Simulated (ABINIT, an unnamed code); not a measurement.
# KMgH3 (Pm-3m): Bethe-Salpeter spectra with ABINIT, part 3 of 3

Wanted: excitons and ε₂ of KMgH3 (Pm-3m).

ABINIT 10.8.3.22 (patched build) and the unnamed code; LDA and many-body steps on it, plane waves. Known limits of the many-body steps: not at the basis limit; coarse k mesh; bindings not settled in the k mesh.

So far. Step 9 (Dielectric constant by perturbation theory): The field response gives a mean ε∞ of 3.79, which the model screening below takes as its input. Step 11 (Empty states on the mesh, 4×4×4 mesh, 28 bands): On this mesh the gap is 2.392 eV.

### Step 13. Empty states on the mesh, 4×4×4 mesh, 28 bands

This step: DFT, LDA, plane waves, norm-conserving pseudopotentials.

The input, run.abi:

```
acell 3*1.0 Angstrom
rprim 
  4.025000000000 0.000000000000 0.000000000000
  0.000000000000 4.025000000000 0.000000000000
  0.000000000000 0.000000000000 4.025000000000
ntypat 3
znucl 19 12 1
natom 5
typat 1 2 3 3 3
xred 
  0.000000000000 0.000000000000 0.000000000000
  0.500000000000 0.500000000000 0.500000000000
  0.000000000000 0.500000000000 0.500000000000
  0.500000000000 0.000000000000 0.500000000000
  0.500000000000 0.500000000000 0.000000000000
pp_dirpath "pseudos"
pseudos "K.upf, Mg.upf, H.upf"
ecut 38
ngkpt 4 4 4
nshiftk 1
shiftk 0.11 0.21 0.31
kptopt 3
chksymbreak 0
iscf -2
irdden 1
istwfk *1
nband 28
nbdbuf 4
tolwfr 1e-09
nstep 60
prtvol 0
indata_prefix "in"
outdata_prefix "out"
tmpdata_prefix "tmp"
```

Run with:

```bash
$ abinit run.abi > log
```

Numbers of over 12 decimals in the logs are rounded to 6 here.

What it wrote:

```text
.Version 10.8.3.22 of ABINIT. v10.8.2 released Aug 2026.

 Symmetries : space group Pm -3 m (#221); Bravais cP (primitive cubic)
[... echo of the input left out ...]
== DATASET  1 ==================================================================
-   mpi_nproc: 1, omp_nthreads: -1 (-1 if OMP is not activated)

--- !DatasetInfo
iteration_state: {dtset: 1, }
dimensions: {natom: 5, nkpt: 64, mband: 28, nsppol: 1, nspinor: 1, nspden: 1, mpw: 4945, }
cutoff_energies: {ecut:  38.0, pawecutdg:  -1.0, }
[...]
-0.13508    0.04643    0.04981    0.26046    0.27147    0.27814    0.34875    0.35594
   0.38447    0.38830    0.39533    0.42710    0.56149    0.57359    0.57734    0.58136
   0.61849    0.63471    0.65440    0.67696
 prteigrs : prtvol=0 or 1, do not print more k-points.

== END DATASET(S) ==============================================================
================================================================================

 -outvars: echo values of variables after computation  --------
            nband          28
             nkpt          64
          spgroup         221
 [... the other variables as echoed above ...]

 Calculation completed.
```

Numbers from this step:

* gap: 2.392 eV
* k of the valence top: 0.0275, 0.0525, -0.4225
* k of the conduction bottom: -0.4725, -0.4475, -0.4225
* least direct gap: 4.404 eV
* k points computed: 64
* lowest point of the top converged band, above the valence top: 14.05 eV

On this mesh the gap is 2.392 eV.

### Step 14. Denser, shifted k mesh (4×4×4)

This step: Bethe-Salpeter equation on LDA with a scissors shift, plane waves, norm-conserving pseudopotentials.

run.abi: that of step 13 with these lines changed.

```diff
@@ -23,10 +23,23 @@
 chksymbreak 0
-iscf -2
+istwfk *1
+occopt 1
+irdwfk 1
+optdriver 99
+bs_calctype 1
+mbpt_sciss 2.069 eV
+bs_loband 9
+nband 15
+bs_exchange_term 1
+bs_coulomb_term 21
+bs_coupling 0
+bs_algorithm 2
+bs_freq_mesh 0 12 0.1 eV
+zcut 0.15 eV
+ecuteps 3
+ecutwfn 19
+inclvkb 2
+mdf_epsinf 3.79
 irdden 1
-istwfk *1
-nband 28
-nbdbuf 4
-tolwfr 1e-09
-nstep 60
-prtvol 0
+bs_haydock_niter 300
+bs_haydock_tol -0.02 0
 indata_prefix "in"
```

Run with:

```bash
$ abinit run.abi > log
```

What it wrote:

```text
.Version 10.8.3.22 of ABINIT. v10.8.2 released Aug 2026.

 Symmetries : space group Pm -3 m (#221); Bravais cP (primitive cubic)
[... echo of the input left out ...]
== DATASET  1 ==================================================================
-   mpi_nproc: 1, omp_nthreads: -1 (-1 if OMP is not activated)

--- !DatasetInfo
iteration_state: {dtset: 1, }
dimensions: {natom: 5, nkpt: 64, mband: 15, nsppol: 1, nspinor: 1, nspden: 1, mpw: 1765, }
cutoff_energies: {ecut:  19.0, pawecutdg:  -1.0, }
[...]
0.1000   3.4777   0.0022   2.8344   0.0009   3.2379   0.0016
   0.2000   3.4799   0.0045   2.8353   0.0017   3.2395   0.0032
[...]
0.8000   3.5252   0.0185   2.8529   0.0071   3.2717   0.0131
   0.9000   3.5384   0.0211   2.8580   0.0081   3.2810   0.0149

== END DATASET(S) ==============================================================
================================================================================

 -outvars: echo values of variables after computation  --------
           etotal      0.0000000000E+00
            nband          15
             nkpt          64
          spgroup         221
 [... the other variables as echoed above ...]

 Calculation completed.
```

This step gave:

| Quantity | Value |
| --- | --- |
| direct gap of the transition levels | 6.473 eV |
| transitions in the window | 768 |
| Coulomb term of one mesh cell | 0.6709 eV |

The ε₂ has structure finer than the step of the table below, so its rows give means over 0.5 eV, whole bins alone (the curve runs from 0 to 11.9 eV). Peaks (eV: height): BSE 6.20: 20.1; no electron-hole interaction 7.30: 11.0; Kohn-Sham, no shift 5.30: 11.0.

Mean over the three Cartesian directions of q; broadening 0.15 eV; transition window only. Limits: finite bands, cutoff and mesh; coarse k mesh; exciton not shown settled in the k mesh. The ε₂ by photon energy; means over each step:

```tsv
photon energy (eV)	BSE	no electron-hole interaction	Kohn-Sham, no shift
0.5	0.00806	0.00440	0.0114
1.0	0.0167	0.00903	0.0239
1.5	0.0268	0.0142	0.0391
2.0	0.0393	0.0201	0.0594
2.5	0.0559	0.0273	0.0895
3.0	0.0797	0.0365	0.140
3.5	0.117	0.0488	0.241
4.0	0.181	0.0664	0.565
4.5	0.313	0.0932	2.19
5.0	0.671	0.138	7.54
5.5	2.84	0.228	9.43
6.0	14.1	0.487	6.83
6.5	11.3	1.82	5.02
7.0	4.49	6.59	3.66
7.5	3.00	9.83	3.27
8.0	2.03	7.04	2.51
8.5	1.66	5.28	1.65
9.0	1.51	3.82	1.14
9.5	1.10	3.28	0.589
10.0	0.837	2.67	0.363
10.5	0.655	1.75	0.271
11.0	0.375	1.20	0.170
11.5	0.252	0.644	0.0887
```

### Step 15. First band above the last

run.abi: that of step 14 with these lines changed.

```diff
@@ -18,6 +18,6 @@
 ecut 38
-ngkpt 4 4 4
+ngkpt 2 2 2
 nshiftk 1
-shiftk 0.11 0.21 0.31
-kptopt 3
+shiftk 0 0 0
+kptopt 1
 chksymbreak 0
@@ -29,17 +29,14 @@
 mbpt_sciss 2.069 eV
-bs_loband 9
-nband 15
+bs_loband 14
+nband 13
 bs_exchange_term 1
-bs_coulomb_term 21
+bs_coulomb_term 11
 bs_coupling 0
-bs_algorithm 2
-bs_freq_mesh 0 12 0.1 eV
+bs_algorithm 1
+bs_freq_mesh 0 9 0.05 eV
 zcut 0.15 eV
-ecuteps 3
+ecuteps 3.6
 ecutwfn 19
 inclvkb 2
-mdf_epsinf 3.79
-irdden 1
-bs_haydock_niter 300
-bs_haydock_tol -0.02 0
+irdscr 1
 indata_prefix "in"
```

Run with:

```bash
$ abinit run.abi > log
```

What it wrote:

```text
.Version 10.8.3.22 of ABINIT. v10.8.2 released Aug 2026.

 Symmetries : space group Pm -3 m (#221); Bravais cP (primitive cubic)
================================================================================
 Values of the parameters that define the memory need of the present run
     intxc =       0    ionmov =       0      iscf =       7    lmnmax =       6
     lnmax =       6     mgfft =      30  mpssoang =       3    mqgrid =    3001
     natom =       5  nloc_mem =       1    nspden =       1   nspinor =       1
    nsppol =       1      nsym =      48    n1xccc =    2501    ntypat =       3
    occopt =       1   xclevel =       1
-    mband =          13        mffmem =           1         mkmem =           4
       mpw =        1750          nfft =       27000          nkpt =           4
================================================================================
  Rough estimation (10% accuracy) of disk space for files :
================================================================================

--------------------------------------------------------------------------------
------------- Echo of variables that govern the present computation ------------
--------------------------------------------------------------------------------
 -outvars: echo values of preprocessed input variables --------
            acell      1.8897261259E+00  1.8897261259E+00  1.8897261259E+00 Bohr

     bs_algorithm           1
     bs_freq_mesh      0.00000000E+00  3.30743900E-01  1.83746611E-03 Hartree
        bs_loband          14
      chksymbreak           0
             ecut      1.90000000E+01 Hartree
          ecuteps      3.60000000E+00 Hartree
          ecutwfn      1.90000000E+01 Hartree
-          fftalg         112
           irdscr           1
[...]
4)     5.00000000E-01  5.00000000E-01  5.00000000E-01       0.12500

 Together with 48 symmetry operations and time-reversal symmetry
 yields     8 points in the full Brillouin Zone.

 vcoul_init : cutoff-mode = AUXILIARY_FUNCTION
 q-points for optical limit:   1
     1)      0.000010    0.000020    0.000030
 setmesh: FFT mesh size selected  =    24x   24x   24
          total number of points  =        13824

 ==== Fundamental parameters for the solution of the Bethe-Salpeter equation: ====
 Algorithm: Direct diagonalization.
 Dimension of the v, W matrices,  npweps  = 147
 Cutoff for the wavefunctions,    npwwfn  = 1743
 Number of k-points in the IBZ,   nkibz   = 4
 Highest empty band included,     nband   = 13
 === Spin UP ===
 Number of resonant transitions          0
 Lowest occupied state                   14
 Highest occupied state                  11
 Lowest unoccupied state                 12
 Highest unoccupied state                13
 Minimum frequency [eV]           Emin    =   0.00
 Maximum frequency [eV]           Emax    =   9.00
 Frequency step [eV]              dE      =   0.05
 Lorentzian broadening [eV]       eta     =   0.15
 RPA L0 with KS energies and KS wavefunctions
 Scissors operator energy [eV] =          2.07
 Local fields effects (v term) included
 Excitonic effects (W term) included
 Full W_GG' included
 W is read from an external SCR file
 Resonant-only calculation (Hermitian case)

 Calculating epsilon_Macro(q-->0,w), along the following directions:
 q = (  1.210556  0.000000  0.000000) [r.l.u.]
 q = (  0.000000  1.210556  0.000000) [r.l.u.]
 q = (  0.000000  0.000000  1.210556) [r.l.u.]
 q = (  1.210556  0.000000  0.000000) [r.l.u.]
 q = (  0.000000  1.210556  0.000000) [r.l.u.]
 q = (  0.000000  0.000000  1.210556) [r.l.u.]
 Number of electrons calculated from density =   21.9557; Expected =   22.0000
 average of density, n =  0.049895
 r_s =    1.6851
 omega_plasma =   21.5468 [eV]

. Writing resonant excitonic Hamiltonian on file out_BSR; file size=   0.00 [Gb].

--- !ERROR
message: |
    Wrong number of transitions: my_hsize= 0

--- from the log ---
Wrong number of transitions: my_hsize= 0
```

The run stopped with an error.

The program's words: Wrong number of transitions: my_hsize= 0

The fault put into this input: a window without a filled band.

### Step 16. The runs together

```tsv
run	mesh	transitions	broadening (eV)	direct gap (eV)	lowest state (eV)	binding (eV)	mesh cell's term (eV)	tallest peak (eV)	height
excitons	2×2×2	96	0.15	6.284	5.345	0.939	1.163	6.00	29.2
triplet (no exchange term)	2×2×2	48	0.15	6.284	5.065	1.219	1.163	-	-
beyond Tamm-Dancoff	2×2×2	48	0.15	6.284	5.350	0.934	1.163	6.00	23.0
RPA with local fields (no direct term)	2×2×2	96	0.15	6.284	-	-	-	7.30	16.6
model screening	2×2×2	96	0.15	6.284	-	-	1.342	5.90	29.3
denser, shifted k mesh (4×4×4)	4×4×4	768	0.15	6.473	-	-	0.671	6.20	20.1
denser, shifted k mesh (4×4×4)	4×4×4	768	0.15	6.473	-	-	0.671	6.20	20.1
```

### Step 17. Results

| Item | Value |
| --- | --- |
| excitons | lowest state 5.345 eV (not settled in the k mesh) |
| triplet (no exchange term) | lowest state 5.065 eV (not settled in the k mesh) |
| beyond Tamm-Dancoff | lowest state 5.350 eV (not settled in the k mesh) |
| RPA with local fields (no direct term) | tallest peak 7.3 eV |
| model screening | tallest peak 5.9 eV |
| denser, shifted k mesh (4×4×4) | tallest peak 6.2 eV |
| denser, shifted k mesh (4×4×4) | tallest peak 6.2 eV |

**Reading.** On the 2×2×2 mesh the lowest exciton lies at 5.345 eV, 0.939 eV below the direct gap; one cell of the mesh carries a screened Coulomb term of 1.16 eV, so this binding is not shown settled. Triplet (no exchange term), against «excitons (2×2×2)»: the lowest state moves by −0.281 eV (keys changed: nband, bs_exchange_term and bs_freq_mesh). Triplets are dark. Beyond Tamm-Dancoff, against «excitons (2×2×2)»: the lowest state stays within 0.01 eV (keys changed: nband, bs_coupling and bs_freq_mesh). RPA with local fields (no direct term), against «excitons (2×2×2)»: the tallest peak goes from 6.00 eV to 7.30 eV (keys changed: bs_coulomb_term, bs_algorithm, bs_haydock_niter and bs_haydock_tol). Model screening, against «excitons (2×2×2)»: the tallest peak goes from 6.00 eV to 5.90 eV (keys changed: bs_coulomb_term, bs_algorithm, irdscr, mdf_epsinf, irdden, bs_haydock_niter and bs_haydock_tol). Denser, shifted k mesh (4×4×4), against «model screening (2×2×2)»: the tallest peak goes from 5.90 eV to 6.20 eV (keys changed: ngkpt, shiftk, kptopt and ecuteps). Denser, shifted k mesh (4×4×4), against «denser, shifted k mesh (4×4×4)»: the tallest peak stays. For «beyond Tamm-Dancoff» the program prints the energy to 0.01 eV alone, so further digits and smaller shifts mean nothing. A rigid shift treats all transitions alike. In the G0W0 table the openings from the upper filled bands to the empty bands at the same k run from +2.04 to +2.49 eV (median +2.11), where the shift is +2.07 eV, so peaks stand off by such differences. Lines within a few meV of each other can be one level split by numerical noise, or distinct levels. Screening is static and electronic alone, and only transitions inside the band window count. The 2×2×2 mesh is coarse for this cell, which bears on the long-range parts of exchange and screening.

[Paths, hosts, dates, memory and timing lines, banners, echoed tables and standing remarks are left out of the program output.]

[Logs are printed without paths, hosts, clocks, repeated set-up lines and the standing remarks that a program may print on its own settings, such as how far it seeks lower states.]

[Runs of the session that timed out or met a known fault of the program may be left out.]

[Hosts, paths, dates, database ids (printed as entryN), source tags and the programs' standing remarks are cut or masked in the printed files.]

[G0W0 gaps are taken among the corrected bands and points alone; a level outside them can change the order at an edge.]

[Where the unnamed code stands beside ABINIT at settings called matched, ABINIT's density can come from a denser mesh and the files from another edition; pairs whose starting gaps differed by over 0.03 eV were left out, so agreement reads better than it is.]
